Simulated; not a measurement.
**Optical response of RbScS2**

What colour and refractive index does RbScS2 have at this level of theory?

Calculated with an electronic-structure code; DFT, PBE, plane-wave PAW, default files, scalar-relativistic, independent-particle optical response without local fields.

This is a report of a sequence of runs, with most program output left out.

### Step 1. Starting point

Symmetry: R-3m, No. 166, trigonal system. Conventional cell: a = 3.830 Å, b = 3.830 Å, c = 22.656 Å, α = 90.00°, β = 90.00°, γ = 120.00°. Nearest to Rb lie 6 S at 3.25 Å. Nearest to Sc lie 6 S at 2.61 Å. Nearest to S lie 3 Sc at 2.61 Å and 3 Rb at 3.25 Å. Farther neighbours and most contacts between anions are not listed.

### Step 2. Ground state and bands

First the ground state: is it a metal or has it a gap?

This step: DFT, PBE, plane-wave PAW, default files, scalar-relativistic, ground state.

input.yaml reads:

```yaml
crystal:
  lattice:
    - [1.91495, 1.105596898, 7.552]
    - [-1.91495, 1.105596898, 7.552]
    - [0.0, -2.211193796, 7.552]
  atoms:
    - { symbol: Rb, position: [0.0, 0.0, 0.0] }
    - { symbol: Sc, position: [0.5, 0.5, 0.5] }
    - { symbol: S, position: [0.77189, 0.77189, 0.77189] }
    - { symbol: S, position: [0.22811, 0.22811, 0.22811] }
kpoints:
  mp_grid: { grid: [7, 7, 7] }
  band_path:
    path:
      - [[0.0, 0.0, 0.0], [0.5, 0.0, 0.0], [0.5, 0.1809549, -0.1809549]]
      - [[0.8190451, 0.5, 0.1809549], [0.5, 0.5, 0.5], [0.0, 0.0, 0.0], [0.34047745, 0.0, -0.34047745]]
      - [[0.65952255, 0.34047745, 0.0], [0.5, 0.5, 0.0], [0.65952255, 0.65952255, 0.1809549], [0.5, 0.5, 0.5]]
      - [[0.5, 0.0, 0.0], [0.8190451, 0.34047745, 0.34047745]]
    npoints: 6
scf:
  occupations: { method: fermi_dirac, width: 0.05 }
  n_extra_bands: 8
hamiltonian:
  xc: pbe
  pseudopotentials: { kind: paw }
output:
  forces: true
  stress: true
  populations: true
  write_bands: true
  write_density: true
  write_potential: true
  elf: true
  volumetric_format: npy
```

Command:

```bash
dft run input.yaml --threads 4 --pin off --max-ram 8192MiB --backend cpu --events-out ev --progress --plain --runs-dir out
```

Wall time 5.9 s (4 threads of Arm Neoverse V1, shared host); peak memory 0.45 GiB.

This step gave:

* free energy: -7214.1837 eV
* Fermi energy: 7.339 eV
* gap by band count: 1.775 eV
* electrons: 32
* symmetry operations: 12
* pressure: 1.403 GPa
* volume: 95.93 Å³
* gap on the path: 1.734 eV
* least direct gap on the path: 2.483 eV

There is a gap, 1.73 eV on the path, so no carriers' term is needed. The cell is left with a pressure of 1.4 GPa and forces up to 0.02 eV/Å, as it stands unrelaxed at this level.

Electronic bands along the path, in eV, zero at the Fermi level; v1 is the highest filled band, c1 the lowest empty one:

```
    point     v4     v3     v2     v1    c1    c2    c3    c4
        Γ  -2.62  -1.22  -0.88  -0.88  1.61  1.61  1.70  2.72
  halfway  -2.70  -2.49  -1.56  -1.39  1.41  2.27  2.42  3.01
        L  -2.37  -2.37  -2.33  -2.02  1.18  2.55  2.60  3.18
  halfway  -2.80  -2.61  -2.23  -2.22  1.66  2.48  2.48  3.39
       B1  -3.46  -2.54  -2.31  -2.28  1.84  2.41  2.46  3.57
jump to B  -3.46  -2.54  -2.31  -2.28  1.84  2.41  2.46  3.57
  halfway  -2.54  -2.51  -1.85  -1.44  1.73  1.80  2.58  3.12
        Z  -2.59  -2.12  -0.97  -0.97  1.62  1.62  2.09  2.93
  halfway  -2.60  -1.65  -0.92  -0.92  1.61  1.61  1.93  2.84
        Γ  -2.62  -1.22  -0.88  -0.88  1.61  1.61  1.70  2.72
  halfway  -2.91  -2.57  -1.99  -1.51  1.80  2.04  2.60  3.08
        X  -3.46  -2.55  -2.34  -2.26  1.85  2.42  2.46  3.52
jump to Q  -3.46  -2.55  -2.34  -2.26  1.85  2.42  2.46  3.52
  halfway  -2.87  -2.49  -2.30  -2.07  1.35  2.49  2.52  3.60
        F  -2.70  -2.46  -1.91  -1.89  0.86  2.54  2.60  3.65
  halfway  -2.68  -2.46  -1.91  -1.90  0.87  2.54  2.60  3.62
       P1  -2.63  -2.45  -1.94  -1.92  0.92  2.53  2.60  3.55
  halfway  -2.51  -2.36  -1.51  -1.41  1.28  2.25  2.44  2.95
        Z  -2.59  -2.12  -0.97  -0.97  1.62  1.62  2.09  2.93
jump to L  -2.37  -2.37  -2.33  -2.02  1.18  2.55  2.60  3.18
  halfway  -2.49  -2.40  -2.15  -1.98  1.09  2.54  2.60  3.31
        P  -2.63  -2.45  -1.94  -1.92  0.92  2.53  2.60  3.55
```

ELF in the ac plane of the conventional cell at fractional y = 0.000, with atoms of Rb and Sc and S within 0.2 Å of it. It is the smooth field of the valence electrons, not physical close to the nuclei.

Ten even steps from '0' (0.01) to '9' (0.84), each cell a mean:
```
78974100026898
22113466542112
00146899985200
22112222221122
88874200136888
36998511379984
99863100124789
21012567641011
00002344431000
00123444432100
11136888875211
46631344321465
55522455532355
00146888876310
00012233322100
00012456542000
32112355431123
99975200136899
35998511379984
88753100024678
11112344332111
00136899985200
43212355431234
57985200037996
```

Valence density in the ac plane of the conventional cell at fractional y = 0.000, with atoms of Rb and Sc and S within 0.2 Å of it. It is the smooth field of the valence electrons, not physical close to the nuclei.

Ten steps, logarithmic in the rise over the least value, from '0' (0.0 e/Å³) to '9' (4.9 e/Å³), each cell a mean:
```
77653100124677
22212222221122
00123444432110
11122333332211
55543222233455
56654211234666
55432111112345
11112333321111
00012233321000
00012222221100
22223344433222
99753233223689
98743333333579
11223344432211
00011222221100
00012333321000
11112233321111
55542111123455
56654211234666
55433222223455
11122344332111
00123344432110
33221222221233
77753100124677
```

### Step 3. Spectrum

The spectrum is a sum over vertical transitions between filled and empty bands at the fixed density, so many empty bands are needed.

This step: DFT, PBE, plane-wave PAW, default files, scalar-relativistic, independent-particle optical response without local fields.

input.yaml, the sections that differ from step 2:

```yaml
kpoints:
  mp_grid: { grid: [7, 7, 7] }
scf:
  occupations: { method: fixed }
output:
  optics:
    e_range: [0, 20]
    de: 0.05
    sigma: 0.15
    nscf_kmesh: { grid: [8, 8, 8] }
    bands: { spectra_wanted_up_to: 20 }
# crystal, hamiltonian: as in step 2
```

Run time: 65 s. Hardware: 4 threads; peak memory 1.4 GiB; 4.2 min of CPU time.

This step gave:

```
electronic dielectric constant ε∞, mean over x, y and z (by symmetry where fewer were run)                                                          : 6.375
absorption onset, first axis (α over 10⁴ cm⁻¹, or the direct gap if that lies higher)                                                               : 2.483 eV
main peak of Im epsilon, first axis                                                                                                                 : 2.936 eV
photocurrent from vertical transitions in a film 500 nm thick on a perfect mirror (two passes), AM1.5G, no front reflection, all carriers collected : 6.413 mA/cm²
least direct gap on the mesh                                                                                                                        : 2.483 eV
bands summed                                                                                                                                        : 61
spectra valid up to                                                                                                                                 : 26.93 eV
program's estimate of the k-sum error in Im epsilon                                                                                                 : 0.07 %
electrons in the f-sum                                                                                                                              : 25.64
```

The Im ε has structure finer than the step of the table below, so its rows give means over 0.5 eV, whole bins alone (the curve runs from 0 to 20 eV). Peaks (eV: height): E ∥ x or y 2.95: 11.1, 4.65: 8.45, 7.50: 5.18; E ∥ z 4.75: 9.06, 7.60: 7.20, 18.50: 2.05.

The Im ε by photon energy; means over each step:

```
photon energy (eV)  E ∥ x or y   E ∥ z
               1.5           0       0
               2.0     0.00176  1.9e-4
               2.5        2.83   0.924
               3.0        10.0    4.07
               3.5        4.60    3.65
               4.0        4.43    3.60
               4.5        7.71    6.17
               5.0        7.07    7.15
               5.5        6.69    5.75
               6.0        5.78    4.54
               6.5        2.86    4.43
               7.0        2.44    4.87
               7.5        4.73    6.82
               8.0        3.00    5.94
               8.5        2.92    3.77
               9.0        3.17    3.14
               9.5        3.00    2.83
              10.0        2.67    2.66
              10.5        2.21    2.37
              11.0        2.26    2.39
              11.5        2.12    2.13
              12.0        2.05    1.92
              12.5        1.92    1.69
              13.0        1.75    1.35
              13.5        1.24    1.17
              14.0        1.43   0.902
              14.5        1.69    1.11
              15.0        1.81   0.956
              15.5        1.43   0.772
              16.0        1.34   0.690
              16.5        1.37   0.919
              17.0        1.16    1.17
              17.5        1.26    1.33
              18.0        1.17    1.35
              18.5        1.12    1.91
              19.0       0.757    1.37
              19.5       0.503   0.696
```

Re ε against photon energy:

```csv
photon energy (eV),E ∥ x or y,E ∥ z
0,6.67,5.79
1,7.02,6.00
2,8.78,6.95
3,6.63,7.69
4,6.69,6.48
5,2.07,2.70
6,0.260,2.07
7,1.91,3.22
8,-0.145,-0.921
9,0.822,-0.357
10,-0.115,-0.217
11,0.395,0.249
12,0.351,-0.210
13,-0.0859,-0.361
14,0.507,0.00879
15,0.156,0.143
16,0.358,0.509
17,0.300,0.771
18,0.0435,0.792
19,-0.329,-0.411
20,0.144,0.0198
```

The loss function −Im 1/ε at q → 0 has structure finer than the step of the table below, so its rows give means over 0.5 eV, whole bins alone (the curve runs from 0 to 20 eV). Peaks (eV: height): E ∥ x or y 6.60: 0.441, 13.50: 0.816, 19.55: 2.03; E ∥ z 14.05: 1.21, 15.50: 1.15, 17.65: 0.718, 19.70: 1.66.

Table of loss function −Im 1/ε at q → 0 by energy loss; means over each step:

```
energy loss (eV)  E ∥ x or y    E ∥ z
             2.0      1.8e-5   3.3e-6
             2.5      0.0126  0.00972
             3.0      0.0699   0.0540
             3.5       0.130   0.0677
             4.0      0.0729   0.0636
             4.5      0.0844   0.0595
             5.0       0.128    0.120
             5.5       0.142    0.140
             6.0       0.170    0.180
             6.5       0.348    0.166
             7.0       0.275    0.144
             7.5       0.186    0.131
             8.0       0.335    0.166
             8.5       0.310    0.248
             9.0       0.299    0.313
             9.5       0.325    0.352
            10.0       0.378    0.372
            10.5       0.445    0.420
            11.0       0.430    0.419
            11.5       0.470    0.459
            12.0       0.479    0.513
            12.5       0.518    0.563
            13.0       0.576    0.707
            13.5       0.768    0.845
            14.0       0.613     1.08
            14.5       0.525    0.849
            15.0       0.543     1.02
            15.5       0.706     1.11
            16.0       0.721    0.899
            16.5       0.739    0.549
            17.0       0.837    0.585
            17.5       0.790    0.627
            18.0       0.852    0.564
            18.5       0.867    0.500
            19.0        1.19    0.663
            19.5        1.95     1.26
```

Values under 1 per cm are given as 1. Absorption coefficient against photon energy:

| photon energy (eV) | E ∥ x or y (1/cm) | E ∥ z (1/cm) |
| --- | --- | --- |
| 0.000 | 1 | 1 |
| 0.500 | 1 | 1 |
| 1.000 | 1 | 1 |
| 1.500 | 1 | 1 |
| 2.000 | 1 | 1 |
| 2.500 | 65186 | 20439 |
| 3.000 | 5.3e5 | 2.3e5 |
| 3.500 | 3.5e5 | 2.4e5 |
| 4.000 | 3.1e5 | 2.7e5 |
| 4.500 | 6.6e5 | 4.4e5 |
| 5.000 | 8.1e5 | 7.8e5 |
| 5.500 | 9.2e5 | 7.3e5 |
| 6.000 | 1.1e6 | 7.2e5 |
| 6.500 | 8.3e5 | 7.6e5 |
| 7.000 | 5.0e5 | 8.1e5 |
| 7.500 | 1.1e6 | 1.2e6 |
| 8.000 | 9.7e5 | 1.5e6 |
| 8.500 | 8.8e5 | 1.4e6 |
| 9.000 | 1.0e6 | 1.3e6 |
| 9.500 | 1.0e6 | 1.1e6 |
| 10.000 | 1.2e6 | 1.2e6 |
| 10.500 | 1.1e6 | 1.2e6 |
| 11.000 | 1.1e6 | 1.2e6 |
| 11.500 | 1.2e6 | 1.3e6 |
| 12.000 | 1.1e6 | 1.3e6 |
| 12.500 | 1.2e6 | 1.3e6 |
| 13.000 | 1.3e6 | 1.2e6 |
| 13.500 | 9.8e5 | 1.1e6 |
| 14.000 | 1.1e6 | 9.2e5 |
| 14.500 | 1.2e6 | 1.0e6 |
| 15.000 | 1.4e6 | 9.8e5 |
| 15.500 | 1.4e6 | 8.1e5 |
| 16.000 | 1.1e6 | 6.7e5 |
| 16.500 | 1.4e6 | 7.1e5 |
| 17.000 | 1.1e6 | 9.4e5 |
| 17.500 | 1.4e6 | 1.3e6 |
| 18.000 | 1.4e6 | 1.1e6 |
| 18.500 | 1.5e6 | 1.8e6 |
| 19.000 | 1.5e6 | 1.9e6 |
| 19.500 | 1.0e6 | 1.4e6 |
| 20.000 | 8.8e5 | 1.1e6 |

Table of refractive index n and extinction k by photon energy:

| photon energy (eV) | n, E ∥ x or y | k, E ∥ x or y | n, E ∥ z | k, E ∥ z |
| --- | --- | --- | --- | --- |
| 0 | 2.58 | 0 | 2.41 | 0 |
| 1 | 2.65 | 0 | 2.45 | 0 |
| 2 | 2.96 | 0 | 2.64 | 0 |
| 3 | 3.12 | 1.76 | 2.87 | 0.753 |
| 4 | 2.70 | 0.764 | 2.63 | 0.659 |
| 5 | 2.15 | 1.59 | 2.25 | 1.54 |
| 6 | 1.81 | 1.74 | 1.86 | 1.18 |
| 7 | 1.55 | 0.700 | 2.13 | 1.14 |
| 8 | 1.13 | 1.20 | 1.61 | 1.87 |
| 9 | 1.44 | 1.12 | 1.24 | 1.38 |
| 10 | 1.13 | 1.18 | 1.10 | 1.19 |
| 11 | 1.16 | 0.970 | 1.16 | 1.05 |
| 12 | 1.10 | 0.932 | 0.928 | 1.03 |
| 13 | 0.923 | 0.968 | 0.724 | 0.941 |
| 14 | 1.03 | 0.743 | 0.653 | 0.646 |
| 15 | 1.00 | 0.924 | 0.748 | 0.645 |
| 16 | 0.922 | 0.702 | 0.826 | 0.416 |
| 17 | 0.855 | 0.657 | 1.03 | 0.546 |
| 18 | 0.777 | 0.749 | 1.08 | 0.607 |
| 19 | 0.497 | 0.759 | 0.728 | 0.970 |
| 20 | 0.576 | 0.433 | 0.580 | 0.563 |

At chosen wavelengths:

```csv
wavelength (nm),n xy,k xy,R (%) xy,1/α xy,n z,k z,R (%) z,1/α z
1550,2.62,0.000,20.1,over 1 mm,2.43,0.000,17.4,over 1 mm
1064,2.68,0.000,20.8,over 1 mm,2.47,0.000,17.9,over 1 mm
450,3.81,1.147,37.7,31 nm,3.11,0.511,27.5,70 nm
405,2.91,1.793,37.1,18 nm,2.81,0.772,25.6,42 nm
365,2.05,1.233,24.2,24 nm,2.60,0.706,22.7,41 nm
308,2.73,0.792,24.9,31 nm,2.64,0.656,22.8,37 nm
193,1.03,1.454,34.0,11 nm,1.99,1.150,22.5,13 nm
```

Rows near the edge hang on the gap, which this functional as a rule makes too small, and phonon-assisted absorption is left out.

A film 1 µm thick would pass 46 % of daylight and look yellow in transmission (x = 0.494, y = 0.496). A larger true gap would move the edge to shorter wavelengths and change the colour.

At 1064 nm the birefringence n(z) − n(x) is -0.210: the crystal is uniaxial negative at this level.

The f-sum over the summed bands holds 25.6 of the cell's 32 electrons outside the frozen cores, 12 of which lie in bands more than 12 eV below the Fermi level, whose transitions come at higher energies. Up to 20 eV the strength has a mean oscillator energy of 6.9 eV, well above the main peak, so higher transitions carry much of it.

### Step 4. Static response with local fields

A static field by perturbation theory: the induced potential is included, and the Born charges come with it.

This step: DFT, PBE, plane-wave PAW, default files, scalar-relativistic, static field response by perturbation theory with local fields.

Changes to input.yaml since step 3:

```diff
@@ -17,8 +17,2 @@
   pseudopotentials: { kind: paw }
-output:
-  optics:
-    e_range: [0, 20]
-    de: 0.05
-    sigma: 0.15
-    nscf_kmesh: { grid: [8, 8, 8] }
-    bands: { spectra_wanted_up_to: 20 }
+dielectric: {}
```

Run time: 73 s. Hardware: 4 threads; peak memory 1.3 GiB; 4.7 min of CPU time.

This step gave:

* electronic dielectric constant ε∞, mean over x, y and z (by symmetry where fewer were run): 5.665

ε∞ with local fields:

```
6.21 0.00 0.00
0.00 6.21 0.00
0.00 0.00 4.58
```

Diagonal elements. Born, by row:

```
atom  Z*xx (e)  Z*yy (e)  Z*zz (e)
 Rb1     1.025     1.025     2.049
 Sc2     4.469     4.469     1.589
  S3    -2.747    -2.747    -1.819
  S4    -2.747    -2.747    -1.819
```

Mean Born charges are Rb +1.37, Sc +3.51 and S -2.44, against formal valences of +1, +3 and -2. They are far from isotropic: Sc has +4.47, +4.47 and +1.59 along x, y and z.

### Step 5. Summary of results

```
gap on the path                                                                                                                                     : 1.73 eV
least direct gap on the path                                                                                                                        : 2.48 eV
electronic dielectric constant ε∞, mean over x, y and z (by symmetry where fewer were run) (independent particles)                                  : 6.38
absorption onset, first axis (α over 10⁴ cm⁻¹, or the direct gap if that lies higher)                                                               : 2.48 eV
main peak of Im epsilon, first axis                                                                                                                 : 2.94 eV
photocurrent from vertical transitions in a film 500 nm thick on a perfect mirror (two passes), AM1.5G, no front reflection, all carriers collected : 6.41 mA/cm²
electronic dielectric constant ε∞, mean over x, y and z (by symmetry where fewer were run) (static response with local fields)                      : 5.66
```

What this shows: At this level (PBE, independent particles) RbScS2 has a mean ε∞ = 6.38 (5.66 with local fields) and n = 2.62 at 1550 nm (E ∥ x); absorption sets in near 2.5 eV, and Im ε peaks at 2.9 eV (E ∥ x). The gap is indirect (1.73 eV), so absorption without phonons can begin only at the direct gap of 2.48 eV. Lines 0.15 eV wide carry a tail of absorption under the direct gap, past the threshold already at 2.36 eV. Absorption passes 10⁴ cm⁻¹ from the direct gap on, 2.48 eV, inside the visible range. Distinct maxima of Im ε, read by a parabola through the highest points, lie at 2.94 eV (11), 4.64 eV (8.4), 6.02 eV (6.3) and 7.52 eV (5.2) for E ∥ x or y. The f-sum over the summed bands holds 25.6 of the cell's 32 electrons outside the frozen cores, 12 of which lie in bands more than 12 eV below the Fermi level, whose transitions come at higher energies. Up to 20 eV the strength has a mean oscillator energy of 6.9 eV, well above the main peak, so higher transitions carry much of it. A film 1 µm thick would pass 46 % of daylight and look yellow in transmission (x = 0.494, y = 0.496). A larger true gap would move the edge to shorter wavelengths and change the colour. At 1064 nm the birefringence n(z) − n(x) is -0.210: the crystal is uniaxial negative at this level. In the base spectrum excitons and phonon-assisted transitions are missing, and so are local fields; PBE gaps are as a rule too small, which pulls the onset down and ε∞ up. In the base run ε includes the program's bounded estimate of what the bands above those summed add. Besides steps told in other documents, this task had 1 step that ran out of time; those not told in a step above aren't shown.

[Logs are printed without paths, hosts, clocks, repeated set-up lines and the standing remarks that a program may print on its own settings, such as how far it seeks lower states.]

[Hosts, paths, dates, database ids (printed as entryN), source tags and the programs' standing remarks are cut or masked in the printed files.]
